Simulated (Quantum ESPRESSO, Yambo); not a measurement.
# TlCl (Pm-3m): Bethe-Salpeter spectra with Yambo, part 2 of 3

Aim: the absorption spectrum of TlCl (Pm-3m) with electron-hole interaction, and what each part of the kernel does.

Quantum ESPRESSO 7.5 and Yambo 5.3.0; PBE and many-body steps on it, plane waves. Known limits of the many-body steps: not at the basis limit; no spin-orbit coupling; coarse k mesh; bindings not settled in the k mesh.

So far. Step 4 (Screening and self-energy, 4×4×4 mesh, 141 bands …): The gap on the mesh goes from 2.08 eV to 3.33 eV, a correction of +1.25 eV. Step 5 (Excitons): The lowest state lies at 2.926 eV, 0.406 eV under the direct gap.

The database entry behind the starting cell differs from later determinations by our own check (0.1 to 0.3 % short, probably kX units), so it need not match the best structure at ambient conditions.

## Step 6: Levels from G0W0

This step: Bethe-Salpeter equation on PBE with G0W0 levels, plane waves, norm-conserving pseudopotentials.

Input file bse4.in:

```
optics
bss
bse
em1s
dipoles
rim_cut
RandQpts= 1000000
RandGvec= 1 RL
Chimod= "HARTREE"
BSKmod= "SEX"
BSEmod= "resonant"
BSSmod= "d"
BSENGexx= 30 Ry
BSENGBlk= 6 Ry
% BSEQptR
 1 | 1 |
%
% BSEBands
 11 | 20 |
%
% BEnRange
 0 | 7 | eV
%
% BDmRange
 0.1 | 0.1 | eV
%
BEnSteps= 141
% BLongDir
 1 | 0 | 0 |
%
% BndsRnXs
 1 | 73 |
%
NGsBlkXs= 6 Ry
% LongDrXs
 1 | 1 | 1 |
%
KfnQPdb= "E < ./gw1/ndb.QP"
WRbsWF
```

Command:

```console
OMP_NUM_THREADS=1 mpirun -n 4 yambo -F bse4.in -J bse4,bse3_W -C bse4 > bse4.log
```

The program printed:

```text
 Yambo, version 5.3.0

 [02] CORE Variables Setup
 =========================

  [... cell, symmetries and grids as in the set-up ...]

  [02.05] Energies & Occupations
  ==============================

  [X] === General ===
  [X] Electronic Temperature                        :  0.000000  0.000000 [eV K]
  [X] Bosonic    Temperature                        :  0.000000  0.000000 [eV K]
  [X] Finite Temperature mode                       : no
  [X] El. density                                   :  0.49682E+24 [cm-3]
  [X] Fermi Level                                   :  6.632925 [eV]

  [X] === Gaps and Widths ===
  [X] Conduction Band Min                           :  2.083927 [eV]
  [X] Valence Band Max                              :  0.000000 [eV]
  [X] Filled Bands                                  :  14
  [X] Empty Bands                                   :   15  141
  [X] Direct Gap                                    :  2.083927 [eV]
  [X] Direct Gap localized at k                     :  3
  [X] Indirect Gap                                  :  2.083927 [eV]
  [X] Indirect Gap between kpts                     :  3  3
  [X] Last valence band width                       :  2.015372 [eV]
  [X] 1st conduction band width                     :  5.716830 [eV]

 [03] Transferred momenta grid and indexing
 ==========================================

 IBZ Q-points                                      :  10
 BZ  Q-points                                      :   64

 K/Q-points units:
 rlu = crystal or reduced units; cc = cartesian coordinates; iku = interal k-units

 Q [ 1]         [rlu]:  0.000000  0.000000  0.000000
 Q [ 2]         [rlu]:  0.000000  0.000000  0.250000
 Q [ 3]         [rlu]:  0.000000  0.000000 -0.500000
[...]
[K+QP] Fermi Level                                : -0.976040 [eV]

  [K+QP] === Gaps and Widths ===
  [K+QP] Conduction Band Min                        :  3.332145 [eV]
  [K+QP] Valence Band Max                           :  0.000000 [eV]
  [K+QP] Filled Bands                               :  14
  [K+QP] Empty Bands                                :   15  141
  [K+QP] Direct Gap                                 :  3.332145 [eV]
  [K+QP] Direct Gap localized at k                  :  3
  [K+QP] Indirect Gap                               :  3.332145 [eV]
  [K+QP] Indirect Gap between kpts                  :  3  3
  [K+QP] Last valence band width                    :  2.288009 [eV]
  [K+QP] 1st conduction band width                  :  5.771679 [eV]

  [coarse-grid] Minimum Bare Gap        [ev]:  2.083927
  [coarse-grid] Minimum Gap Correction  [ev]:  1.248218

  Eqp @ K [ 1]
  -125.5713  -70.6776  -70.6776  -70.6776  -14.1091  -10.2701  -10.2701  -10.0259
  -10.02585 -10.02585  -4.88694  -1.74659  -1.74689  -1.74669   9.10382   9.10382
    9.58552   9.58538   9.58531  14.12600  15.51624  15.51624  15.51624  18.17958
[...]
Eqp @ K [ 2]
[...]
Eqp @ K [ 3]
[...]
Eqp @ K [ 8]
[...]
Eqp @ K [ 9]
[...]
3.84928  14.13425  14.13429  14.13433  17.75790  17.75790  18.31050  18.59351
   18.59351  18.59351  23.12679  23.12679  23.12679  24.44226  24.44226  24.44226

 [06] Dipoles
 ============

  [06.01] Setup: observables and procedures
  =========================================

  [WARNING] [r,Vnl^pseudo] included in position and velocity dipoles.

  [WARNING] In case H contains other non local terms, these are neglected

 [07] Static Dielectric Matrix
 =============================

    [08.01.05.02] Main kernel loop
    ==============================

    [08.01.05.03] Wave-Function Phases
    ==================================

    [BSE] WF phases found       :  41.89583 [o/o]

   [08.01.06] BSE solver(s) @q1
   ============================

   [08.01.07] Diago Solver @q1
   ===========================

 [11] Game Over & Game summary
```

Hardware: 4 MPI ranks of Arm Neoverse V2, shared host.

This step gave:

| Item | Value |
| --- | --- |
| transitions in the window | 1536 |
| direct gap of the transition levels | 3.332 eV |
| lowest state | 2.927 eV |
| first strong exciton (over a fiftieth of the strongest listed) | 2.927 eV |
| binding of the lowest state below the direct gap | 0.4054 eV |
| Coulomb term of one mesh cell | 0.4819 eV |

The binding is 0.84 times the screened Coulomb term of one mesh cell (0.48 eV), so it is not shown settled.

The lowest state lies at 2.927 eV, 0.405 eV under the direct gap.

The ε₂ has structure finer than the step of the table below, so its rows give means over 0.2 eV, whole bins alone (the curve runs from 0 to 7 eV). Peaks (eV: height): BSE 2.95: 9.17, 4.15: 10.6, 5.40: 27.9, 6.35: 17.6; no electron-hole interaction 3.35: 7.17, 4.60: 6.46, 6.10: 21.5, 6.90: 21.3.

Field along x; broadening 0.1 eV; transition window only. Limits: finite bands, cutoff and mesh; no spin-orbit coupling; coarse k mesh; exciton not shown settled in the k mesh. ε₂ against photon energy; means over each step:

| photon energy (eV) | BSE | no electron-hole interaction |
| --- | --- | --- |
| 0.2 | 0.0464 | 0.0319 |
| 0.4 | 0.0512 | 0.0345 |
| 0.6 | 0.0568 | 0.0376 |
| 0.8 | 0.0637 | 0.0411 |
| 1.0 | 0.0721 | 0.0453 |
| 1.2 | 0.0829 | 0.0504 |
| 1.4 | 0.0970 | 0.0567 |
| 1.6 | 0.116 | 0.0647 |
| 1.8 | 0.145 | 0.0751 |
| 2.0 | 0.189 | 0.0893 |
| 2.2 | 0.270 | 0.110 |
| 2.4 | 0.446 | 0.143 |
| 2.6 | 1.01 | 0.202 |
| 2.8 | 4.42 | 0.333 |
| 3.0 | 6.32 | 0.746 |
| 3.2 | 1.49 | 3.24 |
| 3.4 | 0.744 | 4.95 |
| 3.6 | 0.705 | 1.15 |
| 3.8 | 1.11 | 0.530 |
| 4.0 | 3.64 | 0.450 |
| 4.2 | 8.29 | 0.607 |
| 4.4 | 2.42 | 1.58 |
| 4.6 | 1.28 | 5.11 |
| 4.8 | 1.43 | 1.94 |
| 5.0 | 2.55 | 0.788 |
| 5.2 | 8.47 | 0.687 |
| 5.4 | 23.5 | 0.878 |
| 5.6 | 17.9 | 1.54 |
| 5.8 | 8.00 | 4.52 |
| 6.0 | 5.01 | 14.7 |
| 6.2 | 8.66 | 12.6 |
| 6.4 | 13.6 | 5.34 |
| 6.6 | 4.89 | 5.67 |
| 6.8 | 3.04 | 14.9 |

## Step 7: Triplet (no exchange term)

This step: Bethe-Salpeter equation on PBE with a scissors shift, plane waves, norm-conserving pseudopotentials.

bse5.in, as its differences from bse4.in of step 6:

```diff
@@ -12,3 +12,3 @@
 BSSmod= "d"
-BSENGexx= 30 Ry
+BSENGexx= 1 RL
 BSENGBlk= 6 Ry
@@ -37,3 +37,5 @@
 %
-KfnQPdb= "E < ./gw1/ndb.QP"
+% KfnQP_E
+ 1.248 | 1.0 | 1.0 |
+%
 WRbsWF
```

Command:

```console
OMP_NUM_THREADS=1 mpirun -n 4 yambo -F bse5.in -J bse5,bse3_W -C bse5 > bse5.log
```

The program printed:

```text
 Yambo, version 5.3.0

 [02] CORE Variables Setup
 =========================

  [... cell, symmetries and grids as in the set-up ...]

  [02.05] Energies & Occupations
  ==============================

  [X] === General ===
  [X] Electronic Temperature                        :  0.000000  0.000000 [eV K]
  [X] Bosonic    Temperature                        :  0.000000  0.000000 [eV K]
  [X] Finite Temperature mode                       : no
  [X] El. density                                   :  0.49682E+24 [cm-3]
  [X] Fermi Level                                   :  6.632925 [eV]

  [X] === Gaps and Widths ===
  [X] Conduction Band Min                           :  2.083927 [eV]
  [X] Valence Band Max                              :  0.000000 [eV]
  [X] Filled Bands                                  :  14
  [X] Empty Bands                                   :   15  141
  [X] Direct Gap                                    :  2.083927 [eV]
  [X] Direct Gap localized at k                     :  3
  [X] Indirect Gap                                  :  2.083927 [eV]
  [X] Indirect Gap between kpts                     :  3  3
  [X] Last valence band width                       :  2.015372 [eV]
  [X] 1st conduction band width                     :  5.716830 [eV]

 [03] Transferred momenta grid and indexing
 ==========================================

 IBZ Q-points                                      :  10
 BZ  Q-points                                      :   64

 K/Q-points units:
 rlu = crystal or reduced units; cc = cartesian coordinates; iku = interal k-units

 Q [ 1]         [rlu]:  0.000000  0.000000  0.000000
 Q [ 2]         [rlu]:  0.000000  0.000000  0.250000
 Q [ 3]         [rlu]:  0.000000  0.000000 -0.500000
[...]
[K+QP] Fermi Level                                :  0.000000 [eV]

  [K+QP] === Gaps and Widths ===
  [K+QP] Conduction Band Min                        :  3.331927 [eV]
  [K+QP] Valence Band Max                           :  0.000000 [eV]
  [K+QP] Filled Bands                               :  14
  [K+QP] Empty Bands                                :   15  141
  [K+QP] Direct Gap                                 :  3.331927 [eV]
  [K+QP] Direct Gap localized at k                  :  3
  [K+QP] Indirect Gap                               :  3.331927 [eV]
  [K+QP] Indirect Gap between kpts                  :  3  3
  [K+QP] Last valence band width                    :  2.015372 [eV]
  [K+QP] 1st conduction band width                  :  5.716830 [eV]

  [coarse-grid] Minimum Bare Gap        [ev]:  2.083927
  [coarse-grid] Minimum Gap Correction  [ev]:  1.248000

  Eqp @ K [ 1]
  -125.2421  -70.3484  -70.3484  -70.3484  -13.7799   -9.9409   -9.9409   -9.6967
  -9.696657 -9.696657 -4.557749 -1.525193 -1.525193 -1.525193  9.048757  9.048757
    9.07018   9.07018   9.07018  13.77127  15.16151  15.16151  15.16151  17.82485
[...]
Eqp @ K [ 2]
[...]
Eqp @ K [ 3]
[...]
Eqp @ K [ 8]
[...]
Eqp @ K [ 9]
[...]
3.78998  14.08735  14.08735  14.08735  17.71092  17.71092  18.26352  18.54653
   18.54653  18.54653  23.07981  23.07981  23.07981  24.39529  24.39529  24.39529

 [06] Dipoles
 ============

  [06.01] Setup: observables and procedures
  =========================================

  [WARNING] [r,Vnl^pseudo] included in position and velocity dipoles.

  [WARNING] In case H contains other non local terms, these are neglected

 [07] Static Dielectric Matrix
 =============================

    [08.01.05.02] Main kernel loop
    ==============================

    [08.01.05.03] Wave-Function Phases
    ==================================

    [BSE] WF phases found       :  41.89583 [o/o]

   [08.01.06] BSE solver(s) @q1
   ============================

   [08.01.07] Diago Solver @q1
   ===========================

 [11] Game Over & Game summary
```

The lowest triplet lies at 2.894 eV; without spin-orbit coupling triplets are dark, so no spectrum is read.

## Step 8: Beyond Tamm-Dancoff

bse6.in, as its differences from bse5.in of step 7:

```diff
@@ -10,5 +10,5 @@
 BSKmod= "SEX"
-BSEmod= "resonant"
+BSEmod= "coupling"
 BSSmod= "d"
-BSENGexx= 1 RL
+BSENGexx= 30 Ry
 BSENGBlk= 6 Ry
```

Command:

```console
OMP_NUM_THREADS=1 mpirun -n 4 yambo -F bse6.in -J bse6,bse3_W -C bse6 > bse6.log
```

The program printed:

```text
 Yambo, version 5.3.0

 [02] CORE Variables Setup
 =========================

  [... cell, symmetries and grids as in the set-up ...]

  [02.05] Energies & Occupations
  ==============================

  [X] === General ===
  [X] Electronic Temperature                        :  0.000000  0.000000 [eV K]
  [X] Bosonic    Temperature                        :  0.000000  0.000000 [eV K]
  [X] Finite Temperature mode                       : no
  [X] El. density                                   :  0.49682E+24 [cm-3]
[...]
=========================================

  [WARNING] [r,Vnl^pseudo] included in position and velocity dipoles.

  [WARNING] In case H contains other non local terms, these are neglected

 [07] Static Dielectric Matrix
 =============================

    [08.01.05.02] Main kernel loop
    ==============================

    [08.01.05.03] Wave-Function Phases
    ==================================

    [BSE] WF phases found       :  41.89583 [o/o]

   [08.01.06] BSE solver(s) @q1
   ============================

   [08.01.07] Diago Solver @q1
   ===========================

   [WARNING] Parallel non-herm diag not yet implemented. Switching to LK

 [11] Game Over & Game summary
```

Numbers from this step:

| Property | Result |
| --- | --- |
| transitions in the window | 1536 |
| direct gap of the transition levels | 3.332 eV |
| lowest state | 2.922 eV |
| first strong exciton (over a fiftieth of the strongest listed) | 2.922 eV |
| binding of the lowest state below the direct gap | 0.4099 eV |
| Coulomb term of one mesh cell | 0.4819 eV |

The binding is 0.85 times the screened Coulomb term of one mesh cell (0.48 eV), so it is not shown settled.

The lowest state lies at 2.922 eV, 0.410 eV under the direct gap.

## Step 9: Finite momentum (q 2)

Input file bse7.in:

```
optics
bss
bse
em1s
dipoles
rim_cut
RandQpts= 1000000
RandGvec= 1 RL
Chimod= "HARTREE"
BSKmod= "SEX"
BSEmod= "resonant"
BSSmod= "d"
BSENGexx= 30 Ry
BSENGBlk= 6 Ry
% BSEQptR
 2 | 2 |
%
% BSEBands
 12 | 20 |
%
% BEnRange
 0 | 6 | eV
%
% BDmRange
 0.1 | 0.1 | eV
%
BEnSteps= 121
% BLongDir
 1 | 0 | 0 |
%
% BndsRnXs
 1 | 73 |
%
NGsBlkXs= 6 Ry
% LongDrXs
 1 | 1 | 1 |
%
% KfnQP_E
 1.248 | 1.0 | 1.0 |
%
WRbsWF
```

Command:

```console
OMP_NUM_THREADS=1 mpirun -n 4 yambo -F bse7.in -J bse7,bse3_W -C bse7 > bse7.log
```

The program printed:

```text
 Yambo, version 5.3.0

 [02] CORE Variables Setup
 =========================

  [... cell, symmetries and grids as in the set-up ...]

  [02.05] Energies & Occupations
  ==============================

  [X] === General ===
  [X] Electronic Temperature                        :  0.000000  0.000000 [eV K]
  [X] Bosonic    Temperature                        :  0.000000  0.000000 [eV K]
  [X] Finite Temperature mode                       : no
  [X] El. density                                   :  0.49682E+24 [cm-3]
[...]
[06] Dipoles
 ============

  [06.01] Setup: observables and procedures
  =========================================

  [WARNING] [r,Vnl^pseudo] included in position and velocity dipoles.

  [WARNING] In case H contains other non local terms, these are neglected

 [07] Static Dielectric Matrix
 =============================

    [08.01.05.02] Main kernel loop
    ==============================

    [08.01.05.03] Wave-Function Phases
    ==================================

    [BSE] WF phases found       :  39.74537 [o/o]

   [08.01.06] BSE solver(s) @q2
   ============================

   [08.01.07] Diago Solver @q2
   ===========================

 [11] Game Over & Game summary
```

This step gave:

```yaml
transitions_in_the_window: 1152
lowest_state: 3.923 eV
first_strong_exciton_over_a_fiftieth_of_the_strongest_listed: 3.934 eV
```

The lowest state lies at 3.923 eV.

## Step 10: Finite momentum (q 3)

bse8.in, as its differences from bse7.in of step 9:

```diff
@@ -15,3 +15,3 @@
 % BSEQptR
- 2 | 2 |
+ 3 | 3 |
 %
```

Command:

```console
OMP_NUM_THREADS=1 mpirun -n 4 yambo -F bse8.in -J bse8,bse3_W -C bse8 > bse8.log
```

The program printed:

```text
 Yambo, version 5.3.0

 [02] CORE Variables Setup
 =========================

  [... cell, symmetries and grids as in the set-up ...]

  [02.05] Energies & Occupations
  ==============================

  [X] === General ===
  [X] Electronic Temperature                        :  0.000000  0.000000 [eV K]
  [X] Bosonic    Temperature                        :  0.000000  0.000000 [eV K]
  [X] Finite Temperature mode                       : no
  [X] El. density                                   :  0.49682E+24 [cm-3]
[...]
[06] Dipoles
 ============

  [06.01] Setup: observables and procedures
  =========================================

  [WARNING] [r,Vnl^pseudo] included in position and velocity dipoles.

  [WARNING] In case H contains other non local terms, these are neglected

 [07] Static Dielectric Matrix
 =============================

    [08.01.05.02] Main kernel loop
    ==============================

    [08.01.05.03] Wave-Function Phases
    ==================================

    [BSE] WF phases found       :  39.74537 [o/o]

   [08.01.06] BSE solver(s) @q3
   ============================

   [08.01.07] Diago Solver @q3
   ===========================

 [11] Game Over & Game summary
```

This step gave:

- transitions in the window: 1152
- lowest state: 3.954 eV
- first strong exciton (over a fiftieth of the strongest listed): 4.440 eV

The lowest state lies at 3.954 eV.

The ε₂ has structure finer than the step of the table below, so its rows give means over 0.2 eV, whole bins alone (the curve runs from 0 to 6 eV). Peaks (eV: height): BSE 5.05: 5.44, 5.35: 5.00; no electron-hole interaction 5.45: 1.95, 5.95: 3.09.

Longitudinal response along q; broadening 0.1 eV; transition window only; momentum transfer q number 3. Limits: finite bands, cutoff and mesh; no spin-orbit coupling; coarse k mesh; exciton not shown settled in the k mesh. The ε₂ by photon energy; means over each step:

| photon energy (eV) | BSE | no electron-hole interaction |
| --- | --- | --- |
| 0.2 | 0.0118 | 0.00918 |
| 0.4 | 0.0126 | 0.00972 |
| 0.6 | 0.0135 | 0.0103 |
| 0.8 | 0.0145 | 0.0110 |
| 1.0 | 0.0157 | 0.0117 |
| 1.2 | 0.0170 | 0.0125 |
| 1.4 | 0.0184 | 0.0134 |
| 1.6 | 0.0201 | 0.0144 |
| 1.8 | 0.0220 | 0.0155 |
| 2.0 | 0.0243 | 0.0167 |
| 2.2 | 0.0269 | 0.0182 |
| 2.4 | 0.0301 | 0.0198 |
| 2.6 | 0.0339 | 0.0217 |
| 2.8 | 0.0385 | 0.0239 |
| 3.0 | 0.0443 | 0.0266 |
| 3.2 | 0.0516 | 0.0297 |
| 3.4 | 0.0613 | 0.0335 |
| 3.6 | 0.0744 | 0.0381 |
| 3.8 | 0.0933 | 0.0440 |
| 4.0 | 0.123 | 0.0516 |
| 4.2 | 0.181 | 0.0617 |
| 4.4 | 0.336 | 0.0761 |
| 4.6 | 0.444 | 0.0986 |
| 4.8 | 0.959 | 0.141 |
| 5.0 | 3.83 | 0.207 |
| 5.2 | 4.14 | 0.415 |
| 5.4 | 4.50 | 1.41 |
| 5.6 | 3.37 | 1.60 |
| 5.8 | 2.62 | 2.64 |

## Step 11: RPA with local fields (no direct term)

Input file bse9.in:

```
optics
bss
bse
em1s
dipoles
rim_cut
RandQpts= 1000000
RandGvec= 1 RL
Chimod= "HARTREE"
BSKmod= "HARTREE"
BSEmod= "resonant"
BSSmod= "h"
BSENGexx= 30 Ry
BSENGBlk= 6 Ry
% BSEQptR
 1 | 1 |
%
% BSEBands
 11 | 20 |
%
% BEnRange
 0 | 8 | eV
%
% BDmRange
 0.1 | 0.1 | eV
%
BEnSteps= 161
% BLongDir
 1 | 0 | 0 |
%
% BndsRnXs
 1 | 73 |
%
NGsBlkXs= 6 Ry
% LongDrXs
 1 | 1 | 1 |
%
% KfnQP_E
 1.248 | 1.0 | 1.0 |
%
BSHayTrs= -0.02
```

Command:

```console
OMP_NUM_THREADS=1 mpirun -n 4 yambo -F bse9.in -J bse9,bse3_W -C bse9 > bse9.log
```

The program printed:

```text
 Yambo, version 5.3.0

 [02] CORE Variables Setup
 =========================

  [... cell, symmetries and grids as in the set-up ...]

  [02.05] Energies & Occupations
  ==============================

  [X] === General ===
  [X] Electronic Temperature                        :  0.000000  0.000000 [eV K]
  [X] Bosonic    Temperature                        :  0.000000  0.000000 [eV K]
  [X] Finite Temperature mode                       : no
  [X] El. density                                   :  0.49682E+24 [cm-3]
[...]
=========================

  [08.03] Haydock Solver in the optics basis @q1 using the hermitian scheme
  =========================================================================

  Accuracy (requested)      : -0.020000 [o/o]

  [WARNING] [EPS_extend] Possible inaccuracy in the EPS prolungation

  [WARNING] [EPS_extend] Possible inaccuracy in the EPS prolungation

  [WARNING] [EPS_extend] Possible inaccuracy in the EPS prolungation

  [WARNING] [EPS_extend] Possible inaccuracy in the EPS prolungation

  [WARNING] [EPS_extend] Possible inaccuracy in the EPS prolungation

  [WARNING] [EPS_extend] Possible inaccuracy in the EPS prolungation
  Iterations                :   67

 [11] Game Over & Game summary
```

Hardware: 4 MPI ranks.

Numbers from this step:

| Item | Value |
| --- | --- |
| transitions in the window | 1536 |
| direct gap of the transition levels | 3.332 eV |

The ε₂ has structure finer than the step of the table below, so its rows give means over 0.25 eV, whole bins alone (the curve runs from 0 to 8 eV). Peaks (eV: height): BSE 3.350: 7.01, 4.450: 6.40, 5.850: 17.4, 6.600: 18.7, 7.900: 9.31; no electron-hole interaction 3.350: 7.19, 4.450: 6.25, 5.850: 21.3, 6.550: 22.2, 7.800: 9.93.

Field along x; broadening 0.1 eV; transition window only. Limits: finite bands, cutoff and mesh; no spin-orbit coupling; coarse k mesh. ε₂ against photon energy; means over each step:

| photon energy (eV) | BSE | no electron-hole interaction |
| --- | --- | --- |
| 0.25 | 0.0318 | 0.0349 |
| 0.50 | 0.0352 | 0.0387 |
| 0.75 | 0.0393 | 0.0433 |
| 1.00 | 0.0444 | 0.0489 |
| 1.25 | 0.0509 | 0.0560 |
| 1.50 | 0.0593 | 0.0653 |
| 1.75 | 0.0707 | 0.0779 |
| 2.00 | 0.0874 | 0.0962 |
| 2.25 | 0.114 | 0.125 |
| 2.50 | 0.163 | 0.179 |
| 2.75 | 0.276 | 0.306 |
| 3.00 | 0.706 | 0.807 |
| 3.25 | 3.99 | 4.47 |
| 3.50 | 2.80 | 2.68 |
| 3.75 | 0.678 | 0.695 |
| 4.00 | 0.632 | 0.676 |
| 4.25 | 2.10 | 2.31 |
| 4.50 | 4.25 | 4.17 |
| 4.75 | 0.992 | 1.02 |
| 5.00 | 0.646 | 0.758 |
| 5.25 | 0.856 | 1.11 |
| 5.50 | 1.99 | 2.93 |
| 5.75 | 10.2 | 14.6 |
| 6.00 | 9.73 | 10.3 |
| 6.25 | 5.30 | 6.55 |
| 6.50 | 11.8 | 16.0 |
| 6.75 | 11.9 | 11.1 |
| 7.00 | 7.05 | 6.28 |
| 7.25 | 4.64 | 4.57 |
| 7.50 | 2.96 | 4.03 |
| 7.75 | 5.29 | 8.44 |

(Continued in part 3 of 3.)

[Paths, hosts, dates, memory and timing lines, banners, echoed tables and standing remarks are left out of the program output.]

[Logs are printed without paths, hosts, clocks, repeated set-up lines and the standing remarks that a program may print on its own settings, such as how far it seeks lower states.]

[Runs of the session that timed out or met a known fault of the program may be left out.]

[Hosts, paths, dates, database ids (printed as entryN), source tags and the programs' standing remarks are cut or masked in the printed files.]
